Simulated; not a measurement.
**Cooling Bi3.2O66.1Te30.6 (124 atoms) from the melt by DFT dynamics**

Wanted: the structure of Bi3.2O66.1Te30.6 (124 atoms) in the melt and after a fast quench.

Program: an electronic-structure code. Level of theory: Kohn-Sham DFT, PBE+D3(BJ), PAW (set soft_2, large core), plane waves. Results are calculated unless marked as measured.

Measured values to set the calculation against. The density of a melt-quenched bismuth tellurite glass with 5 mol% Bi2O3 was measured by immersion in water (“Optical Properties of Bismuth Tellurite Based Glass”, 2012, PMC3344235): density 5.43 g/cm³; optical gap 2.4 eV (by optical absorption, Tauc plot (indirect)).

Report form: the programs' logs are mostly left out.

### Step 1. Starting point

The cell holds 124 atoms: 4 Bi, 82 O and 38 Te. Cell: a = 12.886 Å, b = 12.886 Å, c = 12.886 Å, α = 90.0°, β = 90.0°, γ = 90.0°. 124 atoms (4 Bi, 82 O, 38 Te) packed at random in a cube at 5.43 g/cm³ and pushed apart as soft spheres, cations and anions kept from their own kind; a start for melting by ab initio MD, not an equilibrated structure. The starting density is a measured one.

Limits known from the start: Only the Γ point is sampled, in a cell whose shortest periodic width is 13 Å. No spin–orbit coupling is included, so levels derived from the heavy atoms are approximate.

### Step 2. Single point at the start

A single point comes first, to see the forces before anything moves.

File input.yaml:

```yaml
crystal:
  lattice:
    - [12.8858, 0.0, 0.0]
    - [0.0, 12.8858, 0.0]
    - [0.0, 0.0, 12.8858]
  atoms:
    - { symbol: Bi, position: [0.73964, 0.52942, 0.81798] }
    - { symbol: Bi, position: [0.77197, 0.19617, 0.9498] }
    - { symbol: Bi, position: [0.93929, 0.5553, 0.07205] }
    - { symbol: Bi, position: [0.74796, 0.04515, 0.32776] }
    - { symbol: O, position: [0.52513, 0.77281, 0.00036] }
    - { symbol: O, position: [0.41369, 0.54624, 0.14193] }
    - { symbol: O, position: [0.66199, 0.03087, 0.18788] }
    - { symbol: O, position: [0.24276, 0.21919, 0.08343] }
    - { symbol: O, position: [0.3357, 0.22061, 0.42272] }
    - { symbol: O, position: [0.5997, 0.88808, 0.80685] }
    - { symbol: O, position: [0.15392, 0.14624, 0.74746] }
    - { symbol: O, position: [0.91407, 0.6681, 0.20746] }
    - { symbol: O, position: [0.09688, 0.71199, 0.01766] }
    - { symbol: O, position: [0.48127, 0.31807, 0.16802] }
    - { symbol: O, position: [0.53804, 0.32788, 0.37081] }
    - { symbol: O, position: [0.05204, 0.89583, 0.12011] }
    - { symbol: O, position: [0.00545, 0.38059, 0.35555] }
    - { symbol: O, position: [0.95393, 0.18848, 0.69897] }
    - { symbol: O, position: [0.15223, 0.70631, 0.58607] }
    - { symbol: O, position: [0.08508, 0.46495, 0.15734] }
    - { symbol: O, position: [0.11551, 0.45727, 0.80315] }
    - { symbol: O, position: [0.14192, 0.89912, 0.89885] }
    - { symbol: O, position: [0.34628, 0.77941, 0.3369] }
    - { symbol: O, position: [0.82927, 0.90058, 0.67333] }
    - { symbol: O, position: [0.2113, 0.72473, 0.23348] }
    - { symbol: O, position: [0.22358, 0.10972, 0.59353] }
    - { symbol: O, position: [0.73456, 0.52453, 0.98061] }
    - { symbol: O, position: [0.9544, 0.41872, 0.93843] }
    - { symbol: O, position: [0.73291, 0.39864, 0.67857] }
    - { symbol: O, position: [0.90769, 0.58745, 0.67504] }
    - { symbol: O, position: [0.71445, 0.30237, 0.08355] }
    - { symbol: O, position: [0.54689, 0.92987, 0.57379] }
    [... 86 atom lines left out ...]
    - { symbol: Te, position: [0.6061, 0.99449, 0.98064] }
    - { symbol: Te, position: [0.71619, 0.75588, 0.62414] }
    - { symbol: Te, position: [0.96693, 0.34686, 0.79725] }
    - { symbol: Te, position: [0.93282, 0.5423, 0.33311] }
    - { symbol: Te, position: [0.21576, 0.38061, 0.7129] }
    - { symbol: Te, position: [0.07344, 0.23815, 0.61342] }
kpoints:
  mp_grid: { grid: [1, 1, 1] }
hamiltonian:
  xc: pbe
  pseudopotentials: { kind: paw, core: large }
  dispersion: d3bj
scf:
  occupations: { method: fermi_dirac, width: 0.155 }
output:
  forces: true
```

The run is started by

```console
$ dft run input.yaml --threads 32 --pin off --max-ram 143360MiB --backend cuda --events-out ev --progress --plain --runs-dir out
```

Run time: 2.4 s. Hardware: 1 × NVIDIA GB200 with 32 threads of Arm Neoverse V2, shared host; peak memory 1.5 GiB; 5.4 s of CPU time.

That memory is the host's; the program planned up to 5.3 GiB on the GPU. Forces of this run were stored rounded, and per-atom blocks of the log weren't kept.

The program notes that potentials were chosen by core size.

The run gave:

```
free energy            : -283803.5050 eV
free energy per atom   : -2288.7379 eV/atom
SCF cycles             : 17
r.m.s. force component : 1.589 eV/Å
longest force          : 7.68 eV/Å
Fermi energy           : 5.012 eV
```

The r.m.s. force component of 1.6 eV/Å sets the starting point.

Length of the force by element:

| element | coordination | atoms | mean length of the force (eV/Å) | spread | least | most |
| --- | --- | --- | --- | --- | --- | --- |
| Bi | all | 4 | 4.58 | 2.30 | 1.89 | 7.68 |
| O | all | 82 | 1.67 | 0.749 | 0.131 | 3.09 |
| Te | all | 38 | 3.52 | 1.53 | 0.830 | 7.14 |

### Step 3. Melting at 1800 K

The random start is held at a high temperature, to make it forget its packing.

Edit input.yaml of step 2 so:

```diff
@@ -17 +17,8 @@
   forces: true
+md:
+  timestep: 2
+  n_steps: 430
+  ensemble: nvt_langevin
+  temperature: 1800
+  initial_velocities: maxwell_boltzmann
+  seed: 593
```

Elapsed: 4.8 min, on 1 × NVIDIA GB200 with 32 threads; peak memory 1.6 GiB; 19 min of CPU time.

That memory is the host's.

The program notes that it switched symmetry off.

The trajectory, sampled:

| time (fs) | T (K) | potential (meV/atom) |
| --- | --- | --- |
| 0.0 | 1785 | 0.0 |
| 60.0 | 3603 | -425.8 |
| 120.0 | 3197 | -586.8 |
| 172.0 | 2806 | -702.8 |
| 230.0 | 1901 | -739.8 |
| 290.0 | 2096 | -797.3 |
| 344.0 | 1951 | -833.1 |
| 400.0 | 1909 | -861.7 |
| 460.0 | 2030 | -870.4 |
| 516.0 | 1700 | -833.3 |
| 570.0 | 1850 | -864.9 |
| 630.0 | 1788 | -868.4 |
| 688.0 | 1873 | -912.7 |
| 740.0 | 1867 | -925.2 |
| 800.0 | 2097 | -937.5 |
| 860.0 | 1852 | -927.4 |

Mean square displacement from the first frame to the last: Bi 1.3 Å², O 5.2 Å², Te 2.1 Å².

Table of mean square displacement by time lag:

| time lag (fs) | Bi (Å²) | O (Å²) | Te (Å²) |
| --- | --- | --- | --- |
| 2 | 1.0e-4 | 0.00136 | 1.7e-4 |
| 18 | 0.00774 | 0.0930 | 0.0130 |
| 36 | 0.0281 | 0.267 | 0.0456 |
| 54 | 0.0567 | 0.432 | 0.0900 |
| 90 | 0.128 | 0.703 | 0.193 |
| 108 | 0.166 | 0.812 | 0.245 |
| 126 | 0.205 | 0.916 | 0.295 |
| 144 | 0.244 | 1.02 | 0.344 |
| 162 | 0.282 | 1.11 | 0.391 |
| 180 | 0.319 | 1.21 | 0.437 |
| 198 | 0.355 | 1.29 | 0.481 |
| 232 | 0.416 | 1.44 | 0.560 |
| 250 | 0.442 | 1.52 | 0.601 |
| 268 | 0.463 | 1.61 | 0.643 |
| 286 | 0.480 | 1.70 | 0.686 |
| 304 | 0.493 | 1.80 | 0.729 |
| 322 | 0.504 | 1.89 | 0.772 |
| 340 | 0.512 | 1.98 | 0.814 |
| 376 | 0.524 | 2.14 | 0.897 |
| 394 | 0.527 | 2.22 | 0.939 |
| 412 | 0.530 | 2.29 | 0.981 |
| 430 | 0.533 | 2.37 | 1.02 |

Over the second half of 860 fs the temperature averages 1859 K with swings of 106 K r.m.s. From first frame to last O has the largest mean square displacement, 5.2 Å² at the end; the farthest move is 4.55 Å. By the end of the lags followed (0.43 ps), the least mobile element has a mean square displacement of 0.53 Å², too little over such short lags to show that the memory of the start is lost. The run spans 0.86 ps, too short for its means to be equilibrium values.

### Step 4. Liquid at 1350 K

The hot cell is sampled with a Nosé–Hoover thermostat, which disturbs diffusion little, and with stress on.

File input.yaml:

```yaml
crystal:
  lattice:
    - [12.8858, 0.0, 0.0]
    - [0.0, 12.8858, 0.0]
    - [0.0, 0.0, 12.8858]
  atoms:
    - { symbol: Bi, position: [0.78028, 0.54269, 0.73056] }
    - { symbol: Bi, position: [0.85336, 0.14581, 0.98198] }
    - { symbol: Bi, position: [0.97483, 0.5976, 0.00503] }
    - { symbol: Bi, position: [0.85478, 0.05112, 0.36806] }
    - { symbol: O, position: [0.49356, 0.84644, 0.93868] }
    - { symbol: O, position: [0.41787, 0.58883, 0.98692] }
    - { symbol: O, position: [0.69932, 0.99555, 0.24256] }
    - { symbol: O, position: [0.22714, 0.34054, 0.13024] }
    - { symbol: O, position: [0.30865, 0.21686, 0.37559] }
    - { symbol: O, position: [0.56287, 0.92188, 0.77883] }
    - { symbol: O, position: [0.13765, 0.17691, 0.83169] }
    - { symbol: O, position: [0.99567, 0.69265, 0.15524] }
    - { symbol: O, position: [0.13994, 0.66661, 0.00549] }
    - { symbol: O, position: [0.55618, 0.28695, 0.06472] }
    - { symbol: O, position: [0.46031, 0.30952, 0.42982] }
    - { symbol: O, position: [0.12995, 0.96084, 0.11894] }
    - { symbol: O, position: [0.86332, 0.58021, 0.3386] }
    - { symbol: O, position: [0.89874, 0.28376, 0.54693] }
    - { symbol: O, position: [0.21612, 0.38065, 0.43824] }
    - { symbol: O, position: [0.00531, 0.35065, 0.1745] }
    - { symbol: O, position: [0.25229, 0.63762, 0.7114] }
    - { symbol: O, position: [0.23232, 0.85205, 0.94873] }
    - { symbol: O, position: [0.41454, 0.61016, 0.30899] }
    - { symbol: O, position: [0.80951, 0.94707, 0.77] }
    - { symbol: O, position: [0.20145, 0.7171, 0.34824] }
    - { symbol: O, position: [0.2096, 0.0548, 0.48847] }
    - { symbol: O, position: [0.7138, 0.23493, 0.93073] }
    - { symbol: O, position: [0.85907, 0.51066, 0.86121] }
    - { symbol: O, position: [0.64764, 0.54567, 0.61445] }
    - { symbol: O, position: [0.95541, 0.57572, 0.55845] }
    - { symbol: O, position: [0.76433, 0.22811, 0.16475] }
    - { symbol: O, position: [0.66868, 0.74299, 0.48857] }
    [... 86 atom lines left out ...]
    - { symbol: Te, position: [0.61738, 0.93296, 0.91057] }
    - { symbol: Te, position: [0.70079, 0.81077, 0.64035] }
    - { symbol: Te, position: [0.92036, 0.33018, 0.77946] }
    - { symbol: Te, position: [0.0965, 0.61658, 0.36833] }
    - { symbol: Te, position: [0.30094, 0.47358, 0.71207] }
    - { symbol: Te, position: [0.04334, 0.26106, 0.48657] }
kpoints:
  mp_grid: { grid: [1, 1, 1] }
hamiltonian:
  xc: pbe
  pseudopotentials: { kind: paw, core: large }
  dispersion: d3bj
scf:
  occupations: { method: fermi_dirac, width: 0.116 }
output:
  forces: true
  stress: true
md:
  timestep: 2
  n_steps: 360
  ensemble: nvt_nose_hoover
  temperature: 1350
  initial_velocities: maxwell_boltzmann
  seed: 6498
```

Run time: 3.5 min. Hardware: 1 × NVIDIA GB200 with 32 threads; peak memory 1.6 GiB.

That memory is the host's.

The program notes that the SCF threshold is loose for the stress.

Rows from the run:

| time (fs) | T (K) | potential (meV/atom) | conserved (meV/atom) |
| --- | --- | --- | --- |
| 0.0 | 1350 | 0.0 | 0.00 |
| 48.0 | 1535 | -30.0 | -0.07 |
| 96.0 | 1513 | -46.5 | -0.20 |
| 144.0 | 1314 | -36.4 | -0.18 |
| 192.0 | 1394 | -54.3 | -0.31 |
| 240.0 | 1339 | -52.9 | -0.32 |
| 288.0 | 1380 | -62.9 | -0.37 |
| 336.0 | 1439 | -78.1 | -0.39 |
| 384.0 | 1274 | -68.9 | -0.32 |
| 432.0 | 1384 | -92.1 | -0.56 |
| 480.0 | 1372 | -96.4 | -0.37 |
| 528.0 | 1323 | -95.9 | -0.43 |
| 576.0 | 1314 | -100.9 | -0.45 |
| 624.0 | 1386 | -115.0 | -0.54 |
| 672.0 | 1187 | -94.7 | -0.33 |
| 720.0 | 1382 | -129.8 | -0.45 |

Mean square displacement from the first frame to the last: Bi 1.6 Å², O 2.5 Å², Te 0.99 Å².

The mean square displacement by time lag:

| time lag (fs) | Bi (Å²) | O (Å²) | Te (Å²) |
| --- | --- | --- | --- |
| 2 | 7.8e-5 | 8.6e-4 | 1.1e-4 |
| 16 | 0.00489 | 0.0486 | 0.00673 |
| 30 | 0.0166 | 0.132 | 0.0219 |
| 46 | 0.0370 | 0.221 | 0.0463 |
| 60 | 0.0597 | 0.292 | 0.0722 |
| 76 | 0.0897 | 0.367 | 0.105 |
| 90 | 0.119 | 0.423 | 0.134 |
| 106 | 0.154 | 0.485 | 0.168 |
| 120 | 0.187 | 0.539 | 0.198 |
| 136 | 0.227 | 0.601 | 0.231 |
| 150 | 0.262 | 0.656 | 0.260 |
| 166 | 0.302 | 0.718 | 0.293 |
| 180 | 0.338 | 0.766 | 0.321 |
| 194 | 0.373 | 0.810 | 0.349 |
| 210 | 0.414 | 0.860 | 0.379 |
| 224 | 0.448 | 0.902 | 0.404 |
| 240 | 0.487 | 0.947 | 0.431 |
| 254 | 0.520 | 0.985 | 0.454 |
| 270 | 0.555 | 1.03 | 0.479 |
| 284 | 0.585 | 1.07 | 0.500 |
| 300 | 0.618 | 1.11 | 0.523 |
| 314 | 0.645 | 1.15 | 0.544 |
| 330 | 0.673 | 1.20 | 0.567 |
| 344 | 0.698 | 1.24 | 0.589 |
| 360 | 0.725 | 1.29 | 0.613 |

Over the second half of 720 fs the temperature averages 1323 K with swings of 61 K r.m.s. The conserved energy stays within 0.57 meV/atom, peak to peak. From first frame to last O has the largest mean square displacement, 2.5 Å² at the end; the farthest move is 3.99 Å. By the end of the lags followed (0.36 ps), the least mobile element has a mean square displacement of 0.61 Å², too little over such short lags to show that the memory of the start is lost. The potential energy still drifts by -21 meV/atom between the last two quarters, so the cell isn't at equilibrium and its averages are those of a relaxing fluid. The run spans 0.72 ps, too short for its means to be equilibrium values.

### Step 5. Local order late in the run

The g(r) is a mean over the second half; what follows it is taken at the last frame.

Density 5.43 g/cm³, 17.25 Å³ an atom.

Mean of 14 frames. g(r), total and by pair (bins of 0.2 Å):

| r (Å) | total | O-O | O-Te | O-Bi | Te-Te | Te-Bi | Bi-Bi |
| --- | --- | --- | --- | --- | --- | --- | --- |
| 1.30 | 0.03 | 0.07 | 0.00 | 0.00 | 0.00 | 0.00 | 0.00 |
| 1.50 | 0.07 | 0.17 | 0.00 | 0.00 | 0.00 | 0.00 | 0.00 |
| 1.70 | 0.15 | 0.01 | 0.36 | 0.00 | 0.00 | 0.00 | 0.00 |
| 1.90 | 1.82 | 0.00 | 4.48 | 0.00 | 0.00 | 0.00 | 0.00 |
| 2.10 | 1.24 | 0.00 | 2.82 | 2.31 | 0.00 | 0.00 | 0.00 |
| 2.30 | 0.69 | 0.14 | 1.17 | 3.72 | 0.00 | 0.00 | 0.00 |
| 2.50 | 0.78 | 0.90 | 0.77 | 1.83 | 0.00 | 0.00 | 0.00 |
| 2.70 | 1.10 | 1.78 | 0.64 | 1.50 | 0.02 | 0.00 | 0.00 |
| 2.90 | 1.24 | 2.09 | 0.68 | 1.18 | 0.05 | 0.00 | 0.00 |
| 3.10 | 1.03 | 1.56 | 0.69 | 0.50 | 0.40 | 0.53 | 0.00 |
| 3.30 | 0.88 | 1.07 | 0.65 | 0.56 | 1.09 | 0.87 | 0.00 |
| 3.50 | 0.89 | 0.85 | 0.68 | 0.54 | 1.69 | 2.71 | 0.00 |
| 3.70 | 0.91 | 0.81 | 0.75 | 0.39 | 2.02 | 2.22 | 0.00 |
| 3.90 | 0.93 | 0.74 | 0.87 | 0.82 | 1.82 | 2.68 | 0.00 |
| 4.10 | 0.99 | 0.84 | 1.00 | 1.10 | 1.48 | 1.53 | 0.00 |
| 4.30 | 1.02 | 0.94 | 1.08 | 0.82 | 1.19 | 1.01 | 0.00 |
| 4.50 | 1.06 | 1.01 | 1.15 | 0.80 | 1.08 | 1.15 | 0.00 |
| 4.70 | 1.06 | 0.96 | 1.18 | 1.20 | 1.00 | 0.80 | 1.70 |
| 4.90 | 1.02 | 1.06 | 1.09 | 1.02 | 0.67 | 0.65 | 0.96 |
| 5.10 | 1.02 | 1.06 | 1.04 | 1.00 | 0.80 | 0.52 | 2.03 |
| 5.30 | 1.06 | 1.08 | 1.06 | 1.11 | 0.82 | 0.94 | 0.54 |
| 5.50 | 1.04 | 1.05 | 1.06 | 1.32 | 0.80 | 0.77 | 0.99 |
| 5.70 | 1.03 | 1.05 | 1.04 | 1.14 | 0.93 | 0.65 | 1.16 |
| 5.90 | 0.95 | 0.92 | 1.00 | 1.10 | 0.80 | 0.89 | 2.81 |
| 6.10 | 0.97 | 0.94 | 1.03 | 1.06 | 0.83 | 0.83 | 1.66 |
| 6.30 | 0.97 | 0.94 | 0.99 | 0.95 | 1.00 | 1.14 | 0.94 |

Bonds by pair of elements; cutoffs follow the first minimum of g(r), held within bounds set by covalent radii, and pairs that aren't listed don't count as bonded:

| pair A-B | cutoff (Å) | bonds | mean length (Å) | spread (Å) | shortest (Å) | B about A | A about B |
| --- | --- | --- | --- | --- | --- | --- | --- |
| O-O | 1.49 | 1 | 1.42 | 0 | 1.42 | 0.024 | 0.024 |
| O-Te | 2.49 | 139 | 2.05 | 0.175 | 1.69 | 1.70 | 3.66 |
| O-Bi | 2.85 | 24 | 2.46 | 0.23 | 2.06 | 0.293 | 6 |
| Te-Te | 3.12 | 1 | 2.72 | 0 | 2.72 | 0.053 | 0.053 |

The cutoff for O-Bi falls short of the minimum of g(r), so counts run low and odd coordinations can be artefacts.

How many atoms have how many bonded neighbours:

| element | mean | 1 | 2 | 3 | 4 | 5 | 6 | 8 |
| --- | --- | --- | --- | --- | --- | --- | --- | --- |
| Bi | 6 | 0 | 0 | 0 | 0 | 2 | 1 | 1 |
| O | 2.01 | 13 | 55 | 14 | 0 | 0 | 0 | 0 |
| Te | 3.71 | 0 | 2 | 14 | 15 | 7 | 0 | 0 |

For some of the pairs, g(r) has its first main peak near 2.8 Å (O-O), 2.0 Å (O-Te), 2.3 Å (O-Bi) and 3.7 Å (Te-Te). 1 O–O bond of about 1.42 Å is present, a peroxide length; random starts, short melts and fast quenches favour such defects.

### Step 6. Quench from 1350 to 300 K

The set temperature is lowered linearly, to freeze the liquid.

File input.yaml:

```yaml
crystal:
  lattice:
    - [12.8858, 0.0, 0.0]
    - [0.0, 12.8858, 0.0]
    - [0.0, 0.0, 12.8858]
  atoms:
    - { symbol: Bi, position: [0.803, 0.52388, 0.66013] }
    - { symbol: Bi, position: [0.72076, 0.15015, 0.91431] }
    - { symbol: Bi, position: [0.95747, 0.56463, 0.06395] }
    - { symbol: Bi, position: [0.91475, 0.08492, 0.32651] }
    - { symbol: O, position: [0.47956, 0.79679, 0.97905] }
    - { symbol: O, position: [0.48855, 0.50416, 0.06179] }
    - { symbol: O, position: [0.78037, 0.0082, 0.22747] }
    - { symbol: O, position: [0.24323, 0.32301, 0.21413] }
    - { symbol: O, position: [0.39524, 0.21518, 0.39577] }
    - { symbol: O, position: [0.54487, 0.91233, 0.78809] }
    - { symbol: O, position: [0.14068, 0.2458, 0.79371] }
    - { symbol: O, position: [0.01594, 0.7202, 0.16782] }
    - { symbol: O, position: [0.0827, 0.62859, 0.94822] }
    - { symbol: O, position: [0.55383, 0.35854, 0.22726] }
    - { symbol: O, position: [0.52118, 0.35706, 0.47487] }
    - { symbol: O, position: [0.04879, 0.04329, 0.12096] }
    - { symbol: O, position: [0.01008, 0.5431, 0.27939] }
    - { symbol: O, position: [0.92135, 0.23059, 0.66058] }
    - { symbol: O, position: [0.36291, 0.46367, 0.61436] }
    - { symbol: O, position: [0.07027, 0.39022, 0.12685] }
    - { symbol: O, position: [0.11841, 0.44723, 0.50698] }
    - { symbol: O, position: [0.25785, 0.76717, 0.99485] }
    - { symbol: O, position: [0.36573, 0.56034, 0.24441] }
    - { symbol: O, position: [0.82663, 0.90213, 0.74173] }
    - { symbol: O, position: [0.24802, 0.79589, 0.28127] }
    - { symbol: O, position: [0.31082, 0.11921, 0.5821] }
    - { symbol: O, position: [0.68206, 0.30871, 0.8626] }
    - { symbol: O, position: [0.88676, 0.48277, 0.92243] }
    - { symbol: O, position: [0.71432, 0.49509, 0.47043] }
    - { symbol: O, position: [0.91369, 0.59452, 0.48991] }
    - { symbol: O, position: [0.72609, 0.24731, 0.06065] }
    - { symbol: O, position: [0.67295, 0.73806, 0.50015] }
    [... 86 atom lines left out ...]
    - { symbol: Te, position: [0.61166, 0.89488, 0.98903] }
    - { symbol: Te, position: [0.65221, 0.783, 0.6522] }
    - { symbol: Te, position: [0.91314, 0.36725, 0.8424] }
    - { symbol: Te, position: [0.12916, 0.64743, 0.27405] }
    - { symbol: Te, position: [0.23141, 0.43893, 0.69038] }
    - { symbol: Te, position: [0.00256, 0.27046, 0.55218] }
kpoints:
  mp_grid: { grid: [1, 1, 1] }
hamiltonian:
  xc: pbe
  pseudopotentials: { kind: paw, core: large }
  dispersion: d3bj
scf:
  occupations: { method: fermi_dirac, width: 0.116 }
output:
  forces: true
md:
  timestep: 2
  n_steps: 1160
  ensemble: nvt_langevin
  temperature: 1350
  initial_velocities: maxwell_boltzmann
  seed: 7560
  temperature_schedule: [{ n_steps: 1160, end_temperature: 300.0 }]
```

Wall time 11 min (1 × NVIDIA GB200 with 32 threads); peak memory 1.6 GiB; 46 min of CPU time.

That memory is the host's.

The trajectory, sampled:

| time (fs) | T (K) | potential (meV/atom) |
| --- | --- | --- |
| 0.0 | 1339 | 0.0 |
| 168.0 | 1298 | 12.1 |
| 312.0 | 1264 | 25.2 |
| 464.0 | 1300 | -8.4 |
| 624.0 | 1162 | -12.3 |
| 768.0 | 1213 | -35.3 |
| 928.0 | 996 | -63.8 |
| 1080.0 | 910 | -71.0 |
| 1224.0 | 811 | -84.7 |
| 1392.0 | 790 | -101.4 |
| 1560.0 | 779 | -99.7 |
| 1704.0 | 675 | -114.2 |
| 1856.0 | 682 | -137.1 |
| 2016.0 | 506 | -145.1 |
| 2160.0 | 442 | -160.2 |
| 2320.0 | 314 | -165.9 |

Mean square displacement at the end: Bi 0.28 Å², O 1.5 Å², Te 0.70 Å².

Potential energy along the quench, in blocks of steps:

| from (ps) | to (ps) | mean T (K) | potential energy (meV/atom, from the first step) |
| --- | --- | --- | --- |
| 0.00 | 0.17 | 1286 | 11.0 |
| 0.19 | 0.36 | 1276 | 14.0 |
| 0.38 | 0.53 | 1224 | -3.0 |
| 0.55 | 0.70 | 1153 | -17.8 |
| 0.72 | 0.86 | 1075 | -37.9 |
| 0.89 | 1.01 | 956 | -59.2 |
| 1.03 | 1.18 | 865 | -75.0 |
| 1.20 | 1.34 | 778 | -86.9 |
| 1.37 | 1.51 | 761 | -98.1 |
| 1.54 | 1.68 | 760 | -107.0 |
| 1.70 | 1.85 | 633 | -122.5 |
| 1.86 | 1.99 | 547 | -134.7 |
| 2.02 | 2.16 | 458 | -151.2 |
| 2.18 | 2.32 | 363 | -162.5 |

The set temperature runs from 1350 K to 300 K at 453 K/ps. The potential energy falls by 173 meV/atom from the first block (1286 K) to the last (363 K); harmonic vibrations alone would give 119 meV/atom, and the rest comes from structural change and anharmonicity.

(Part 1 of 3 ends here.)

[Logs are printed without paths, hosts, clocks, repeated set-up lines and the standing remarks that a program may print on its own settings, such as how far it seeks lower states.]

[Hosts, paths, dates, database ids (printed as entryN), source tags and the programs' standing remarks are cut or masked in the printed files.]
